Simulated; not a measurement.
# The vacancy V_O in MgO (Fm-3m) at charge +2, part 2 of 2

Aim: the structure, spin and electronic states of V_O in MgO (Fm-3m) with charge +2. The model is a cell of 216 host atoms with 1 O taken out.

Plane-wave PAW DFT, PBEsol and PBE0; relaxation and single points of a defect supercell at fixed charge in a uniform background.

So far. Step 3 (Single point): Under PBEsol at the first k-point of a 2×2×2 shifted mesh, the highest filled state is spread over 102 of 215 atoms, and the lowest empty one, 2.50 eV above it, is spread over 15 of 215 atoms.

## Step 4: Relaxing the atoms, PBE0

Level of this step: plane-wave PAW DFT, PBE0; relaxation of all atoms of a supercell at fixed charge in a uniform background.

A change of functional changes the forces, most of all where a carrier localises, so the structure is relaxed again under PBE0.

The sampling is now the zone centre alone.

qp2.hrelax/input.yaml reads:

```yaml
crystal:
  checkpoint: "../qp2.relax.run"
  host: checkpoint
total_charge: 2
basis:
  ecutwfc: 420
  xc_grid: 2
hamiltonian:
  xc: pbe0
kpoints:
  mp_grid: { grid: [1, 1, 1] }
scf:
  occupations: { method: fixed }
  max_iter: 100
output:
  forces: true
  charged_corrections:
    epsilon: 3.23
    static_epsilon: 10.09
    defect_position: [0.5, 0.5, 0.5]
relax:
  f_tol: 0.02
  max_steps: 40
  escape_saddle: false
checkpoint:
  read: "../qp2.relax.run"
  write: "../qp2.hrelax.run"
  compress: false
  write_wavefunctions: true
  write_every: 100000
```

Started as:

```bash
$ dft run input.yaml --threads 10 --pin off --max-ram 65945MiB --backend cuda --events-out ev --progress --plain --runs-dir out
```

Numbers of over 12 decimals in the logs are rounded to 6 here.

The log of the run:

```text
[...]
Warning: checkpoint.read: hamiltonian.xc differs: saved pbesol, current pbe0; the SCF iterates under this deck's functional from the saved state
[...]
davidson cushion auto → on  (no smearing: the cushion is to keep the highest requested band from converging to the state above it; pin scf.eigensolver.cushion to override)
[...]
GPU FFT provider: cuFFT
GPU libraries: cuBLAS 13.8.2, cuFFT 12.4.0, cuSOLVER 12.3.4
Crystal: 215 atoms, lattice volume = 2003.011 Å³
Basis set: ecut = 420 eV, 39127 PW (Γ), exchange–correlation on 180×180×180 points (8 copies of the dense FFT grid, shifted against one another)
Bands: 1075, of which v1, the nominal top of the filled ones, is band 860 counted from 1 (859 counted from 0)
Symmetry: 1 space group operations
[...]
k-points: 1
[...]
GPU buffer pool allocated for 729000 grid points (all kernels)
[...]
--- Relaxed structure (3 steps of the walk, 3 accepted, 0 SCFs on fresh bases) ---
  F+E_penalty+E_count = -268866.02356732 eV   max|allowed force component| = 7.288e-3 eV/Å
  atoms:
[...]
- { symbol: Mg, position: [2.0240030629283716e-5, 0.166496, 0.166589] }
    [... 103 atoms left out ...]
    - { symbol: Mg, position: [0.317543, 0.499991, 0.500084] }
    - { symbol: Mg, position: [0.500020, 0.317515, 0.500084] }
    - { symbol: Mg, position: [0.500020, 0.499991, 0.317608] }
    [... 1 atom left out ...]
    - { symbol: O, position: [0.337680, 0.499991, 0.337744] }
    - { symbol: O, position: [0.500020, 0.337650, 0.337744] }
    [... 3 atoms left out ...]
    - { symbol: Mg, position: [0.500020, 0.499992, 0.682561] }
    [... 14 atoms left out ...]
    - { symbol: Mg, position: [0.500020, 0.682468, 0.500084] }
    [... 3 atoms left out ...]
    - { symbol: O, position: [0.500019, 0.662331, 0.337744] }
    [... 42 atoms left out ...]
    - { symbol: Mg, position: [0.682496, 0.499991, 0.500084] }
    [... 3 atoms left out ...]
    - { symbol: O, position: [0.662360, 0.499991, 0.337744] }
    [... 34 atoms left out ...]
[key lines of the parts left out:]
Free energy (F): -268866.023567 eV
Fermi energy:    6.555017 eV
```

Wall time 36 s (1 × NVIDIA H100 80GB HBM3 with 10 threads of AMD EPYC 7R13 (Zen 3), shared host); peak memory 4.2 GiB.

Step by step:

```
step  energy less that of the first step (eV)  largest force component (eV/Å)
   1                                   0.0000                          0.2031
   2                                  -0.0075                          0.0645
   3                                  -0.0092                          0.0073
```

The atoms that moved most (Å):

```
 atom      dx      dy      dz  length
Mg106  -0.011   0.000   0.000   0.011
Mg108   0.000   0.000  -0.011   0.011
Mg177   0.011   0.000   0.000   0.011
Mg130   0.000   0.011   0.000   0.011
Mg107   0.000  -0.011   0.000   0.011
Mg115   0.000   0.000   0.011   0.011
```

The largest force component ends at 0.0073 eV/Å, within the tolerance of 0.02 eV/Å. The energy fell by 0.01 eV.

Neighbours of the ideal centre at the end:

```
 atom  distance (Å)
Mg108         2.299
Mg106         2.300
Mg130         2.300
Mg107         2.300
Mg177         2.300
Mg115         2.301
 O110         2.893
 O134         2.893
 O111         2.893
 O181         2.893
 O132         2.894
 O109         2.894
 O204         2.894
 O180         2.894
 O117         2.895
 O142         2.895
```

## Step 5: Single point

This run also reports how far each state near the gap is spread.

qp2.hyb/input.yaml reads:

```yaml
crystal:
  checkpoint: "../qp2.hrelax.run"
  host: checkpoint
total_charge: 2
basis:
  ecutwfc: 420
  xc_grid: 2
hamiltonian:
  xc: pbe0
kpoints:
  mp_grid: { grid: [1, 1, 1] }
scf:
  occupations: { method: fixed }
  max_iter: 100
output:
  forces: true
  charged_corrections:
    epsilon: 3.23
    static_epsilon: 10.09
    defect_position: [0.5, 0.5, 0.5]
  eigenvalues: true
  eigenstates: { localisation: true }
  populations: true
checkpoint:
  read: "../qp2.hrelax.run"
  write: "../qp2.hyb.run"
  compress: false
  write_wavefunctions: false
  write_every: 100000
```

The log of the run:

```text
[...]
Warning: the atoms were moved onto the symmetric positions of the space group found under crystal.symmetry.tolerance 1.0e-5 (fractional; [...]
Warning: checkpoint.read: the run can stay near the saved state's solution: 215 site(s) moved relative to the saved geometry (max |Δs| = 9.899e-6 fractional); [...]
[...]
GPU FFT provider: cuFFT
GPU libraries: cuBLAS 13.8.2, cuFFT 12.4.0, cuSOLVER 12.3.4
Crystal: 215 atoms, lattice volume = 2003.011 Å³
Basis set: ecut = 420 eV, 39127 PW (Γ), exchange–correlation on 180×180×180 points (8 copies of the dense FFT grid, shifted against one another)
Bands: 1075, of which v1, the nominal top of the filled ones, is band 860 counted from 1 (859 counted from 0)
Symmetry: 48 space group operations
[...]
k-points: 1
[...]
GPU buffer pool allocated for 729000 grid points (all kernels)
[...]
[... 14 atoms left out ...]
  atom 130  Mg    -0.00000000     0.00276589     0.00000000
  [... 3 atoms left out ...]
  atom 134  O      0.00000000     0.00254614    -0.00254614
  [... 42 atoms left out ...]
  atom 177  Mg     0.00276589    -0.00000000     0.00000000
  [... 3 atoms left out ...]
  atom 181  O      0.00254614    -0.00000000    -0.00254614
  [... 34 atoms left out ...]
  max |Σ_I F_I| component: 9.54e-18 eV/Å
[...]
E_corr1          = +2.006887  (monopole, q²α_M/2εL)
[...]
--- Band table (eV) ---
[...]
--- Löwdin populations: 215 sites ---
  site symbol       q [e]
     0     Mg      8.4385
     1     Mg      8.4387
  [... 103 atoms left out ...]
   105     Mg      8.4507
   106     Mg      8.4507
   107     Mg      8.4507
  [... 1 atom left out ...]
   109      O      7.4025
   110      O      7.4025
  [... 3 atoms left out ...]
   114     Mg      8.4507
  [... 14 atoms left out ...]
   129     Mg      8.4507
  [... 3 atoms left out ...]
   133      O      7.4025
  [... 42 atoms left out ...]
   176     Mg      8.4507
  [... 3 atoms left out ...]
   180      O      7.4025
  [... 34 atoms left out ...]
  spilling = 0.008797 (of n_electrons = 1720.000000)
[key lines of the parts left out:]
Free energy (F): -268866.023567 eV
Fermi energy:    6.555053 eV
```

The job ended after 28 s (1 × NVIDIA H100 80GB HBM3 with 10 threads; peak memory 4 GiB; 69 s of CPU time).

Under PBE0 at the zone centre alone, the highest filled state is spread over 104 of 215 atoms, and the lowest empty one, 4.72 eV above it, is spread over 13 of 215 atoms.

## Step 6: Single point

The energy is taken again at one point at (¼, ¼, ¼), on the same structure.

The sampling is now one point at (¼, ¼, ¼).

qp2.hybq/input.yaml reads:

```yaml
crystal:
  checkpoint: "../qp2.hrelax.run"
  host: checkpoint
total_charge: 2
basis:
  ecutwfc: 420
  xc_grid: 2
hamiltonian:
  xc: pbe0
kpoints:
  mp_grid: { grid: [1, 1, 1], shift: [0.25, 0.25, 0.25] }
scf:
  occupations: { method: fixed }
  max_iter: 100
output:
  forces: true
  charged_corrections:
    epsilon: 3.23
    static_epsilon: 10.09
    defect_position: [0.5, 0.5, 0.5]
  eigenvalues: true
checkpoint:
  read: "../qp2.hrelax.run"
  write: "../qp2.hybq.run"
  compress: false
  write_wavefunctions: false
  write_every: 100000
```

The log of the run:

```text
[...]
Warning: kpoints.mp_grid.shift: disabling space-group detection — at a shift other than 0 and half a step a hybrid functional's run that is held to the crystal's symmetry can end above its lowest state, and by default nothing tells of it, so the full k-mesh [...]
[...]
GPU FFT provider: cuFFT
GPU libraries: cuBLAS 13.8.2, cuFFT 12.4.0, cuSOLVER 12.3.4
Crystal: 215 atoms, lattice volume = 2003.011 Å³
Basis set: ecut = 420 eV, 39127 PW (Γ), exchange–correlation on 180×180×180 points (8 copies of the dense FFT grid, shifted against one another)
Bands: 1075, of which v1, the nominal top of the filled ones, is band 860 counted from 1 (859 counted from 0)
Symmetry: 1 space group operations
k-points: 1
[...]
GPU buffer pool allocated for 729000 grid points (all kernels)
[...]
SCF iter   4: F=-268815.230586 eV  HF=-268815.230780 eV  |F-HF|=1.94e-4  |Δ(HF+E_count)|=   1.18e-2  Δρ=2.57e-4  dr2=6.11e-4  ethr=3.52e-8  ⟨swp⟩=4.0  Hψ=5439  notcnv=0
[...]
Fermi energy:    6.507400 eV
[...]
--- Forces (eV/Å), atoms counted from 1 ---
  atom   1  Mg     0.00001939     0.00000711     0.00001558
  atom   2  Mg    -0.00000389     0.00084433     0.00083720
  [... 103 atoms left out ...]
  atom 106  Mg     0.00211932     0.00019056     0.00025074
  atom 107  Mg     0.00016249     0.00218313     0.00016804
  atom 108  Mg     0.00019558     0.00011779     0.00212854
  [... 1 atom left out ...]
  atom 110  O     -0.00411692    -0.00029241    -0.00412775
  atom 111  O     -0.00024216    -0.00405159    -0.00406829
  [... 3 atoms left out ...]
  atom 115  Mg    -0.00017215    -0.00025058    -0.00225318
  [... 14 atoms left out ...]
  atom 130  Mg    -0.00016121    -0.00217790    -0.00016434
  [... 3 atoms left out ...]
  atom 134  O      0.00009927     0.00428702    -0.00425174
  [... 42 atoms left out ...]
  atom 177  Mg    -0.00217438    -0.00012947    -0.00012060
  [... 3 atoms left out ...]
  atom 181  O      0.00428532     0.00002367    -0.00425125
  [... 34 atoms left out ...]
  max |Σ_I F_I| component: 3.62e-4 eV/Å
[...]
E_corr1          = +2.006887  (monopole, q²α_M/2εL)
[...]
--- Band table (eV) ---
[...]
[key lines of the parts left out:]
Free energy (F): -268866.097417 eV
```

Wall time 59 s (1 × NVIDIA H100 80GB HBM3 with 10 threads); peak memory 8.6 GiB; 3.5 min of CPU time.

Under PBE0 at one point at (¼, ¼, ¼) the largest force component on this structure is 0.01 eV/Å. Filled and empty levels lie 4.79 eV apart.

From the caveats of place-levels on the PBE0 run of this state at one point at (¼, ¼, ¼), each cut to its opening words:

- charge +2: how wide its charge is, is not read beside other atoms or cores, and a band state would take no correction

## Step 7: What came out

* charge: +2
* total moment: none, the run has no spin polarisation
* energy gained in the first finished relaxation of this state as set up: 5.34 eV, from the randomly displaced start
* largest displacement from the ideal sites (PBE0): 0.20 Å, counted against the far atoms
* atoms nearest to the centre (PBE0): Mg 2.30, Mg 2.30, Mg 2.30, Mg 2.30, Mg 2.30, Mg 2.30 Å
* correction by place-levels, image charge and alignment (PBE0): 0.55 eV
* highest filled state at the first k-point (PBEsol, 2×2×2 shifted mesh): spread over 102 of 215 atoms
* lowest empty state at the first k-point (PBEsol, 2×2×2 shifted mesh): 2.50 eV above it, spread over 15 of 215 atoms
* highest filled state at the first k-point (PBE0, zone centre alone): spread over 104 of 215 atoms
* lowest empty state at the first k-point (PBE0, zone centre alone): 4.72 eV above it, spread over 13 of 215 atoms

**Reading.** At charge +2 the cell relaxes by 5.34 eV from its start (a figure that depends in part on that start) in its first finished relaxation; after the last one (PBE0) atoms stand up to 0.20 Å from the ideal sites; at the first k-point (PBEsol, 2×2×2 shifted mesh) the highest filled state is spread over 102 of 215 atoms and the lowest empty one lies 2.50 eV above it. place-levels (PBE0) holds charge +2 at 0 μB, and puts (+2/+1) at 2.95 eV above the valence top, with a gap of 7.28 eV. The energy fell by 5.338 eV from the randomly displaced start; against the sites as typed, Mg115 ends farthest off, by 0.19 Å. Under PBE0, from the first step to the last the energy fell by 0.009 eV, and the largest move was 0.011 Å (Mg106 and 5 other atoms alike). What this leaves open (PBE0 results): no wide search over starts, one cell size, no temperature.

[Logs are printed without paths, hosts, clocks, repeated set-up lines and the standing remarks that a program may print on its own settings, such as how far it seeks lower states.]

[Hosts, paths, dates, database ids (printed as entryN), source tags and the programs' standing remarks are cut or masked in the printed files.]

[A defect's name tells the site on which it was built; relaxed atoms can leave that site.]

[For some hosts the program warned that the k-mesh of the response run may be too coarse for force constants and the static dielectric constant; such warnings are not shown here.]
